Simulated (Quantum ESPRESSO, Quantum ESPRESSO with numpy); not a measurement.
# CdSe: gap against V/V0, fitted and tested on a withheld row

System: CdSe, 1 Cd and 1 Se in the cell, space group F-43m. Cell as run: a = 4.303, b = 4.303, c = 4.303 Å, angles 60.0, 60.0, 60.0°, 2 atoms. From the study “CdSe: band edges against volume”.

Method: DFT PBEsol, scalar-relativistic, plane waves, GBRV ultrasoft pseudopotentials (Quantum ESPRESSO 7.5). Settings shared by all rows: cutoff 40 Ry, 8×8×8 k-mesh. A parabola through the 5 volumes nearest rest with the conduction minimum at Γ gives dE_g/dlnV = -1.88 eV at V/V0 = 1, and the pressures give a bulk modulus of 53 GPa there, so the gap moves by 36 meV/GPa. Semilocal functionals usually give gaps that are too small, and light masses that are too light along with them. Spin–orbit coupling is left out, which can shift and split bands of the heavier elements.

Symmetry fixes shape and sites; hole masses are thermal values and scatter by a few per cent.

Results; the value marked ? is withheld:

```tsv
V/V0	gap (eV)
0.88	0.6822
0.91	0.6227
0.94	0.5637
0.96	0.5248
0.98	0.4865
1	0.4486
1.02	0.4113
1.04	0.3747
1.06	?
```

Q: Choose a law, fit it, and give the withheld gap (V/V0 = 1.06).

**Law.** While the same band edges bound the gap, it moves smoothly with the deformation; a parabola in u = ln(V/0.98) holds the slope and its change. In symbols, E_g = c0 + c1 u + c2 u², with gap in eV.

**Fit.** Least squares on 8 rows gives c0 = 0.486604, c1 = -1.86293 and c2 = -0.406876.

```tsv
V/V0	u	computed	fit	computed − fit
0.88	-0.10763	0.6822	0.68240	-0.00020
0.91	-0.074108	0.6227	0.62243	0.00027
0.94	-0.041673	0.5637	0.56353	0.00017
0.96	-0.020619	0.5248	0.52484	-0.00004
0.98	0	0.4865	0.48660	-0.00010
1	0.020203	0.4486	0.44880	-0.00020
1.02	0.040005	0.4113	0.41143	-0.00013
1.04	0.059423	0.3747	0.37447	0.00023
```

The slope at u = 0 is -1.86 eV per unit of ln V, the volume deformation potential of the gap.

**Prediction.** At V/V0 = 1.06, u = 0.078472, so the law predicts 0.33791 eV. The computed value is 0.3387 eV, 0.00079 above the prediction (0.2 % of it). The row lies beyond the fitted rows, so this is an extrapolation. The miss is 4.3 times the rms residual of the fit, 0.00018.

Wall times in the study that this comes from, which may hold more runs than are used here (Quantum ESPRESSO's pw.x, PBEsol, CdSe, 2 atoms, cutoff 40 Ry), all on 4 MPI ranks of Arm Neoverse V2, shared host:

| run | k-mesh | dense mesh | runs | wall time |
| --- | --- | --- | --- | --- |
| SCF | 6×6×6 | – | 1 | 3.1 s |
| cell relaxation | 8×8×8 | – | 1 | 25 s |
| SCF | 8×8×8 | – | 10 | 3.7 to 6.5 s each |
| states at fixed density | 14×14×14 | 14×14×14 | 9 | 8.7 to 16 s each |
| bands at fixed density | – | – | 18 | 4.7 to 17 s each |

Each time is that of one step. Some steps read the files of earlier runs, which need not all be listed here.

[Launcher and loader lines and one remark on files are left out of these logs.]

[Logs are printed without paths, hosts, clocks, repeated set-up lines and the standing remarks that a program may print on its own settings, such as how far it seeks lower states.]

[Hosts, paths, dates, database ids (printed as entryN), source tags and the programs' standing remarks are cut or masked in the printed files.]
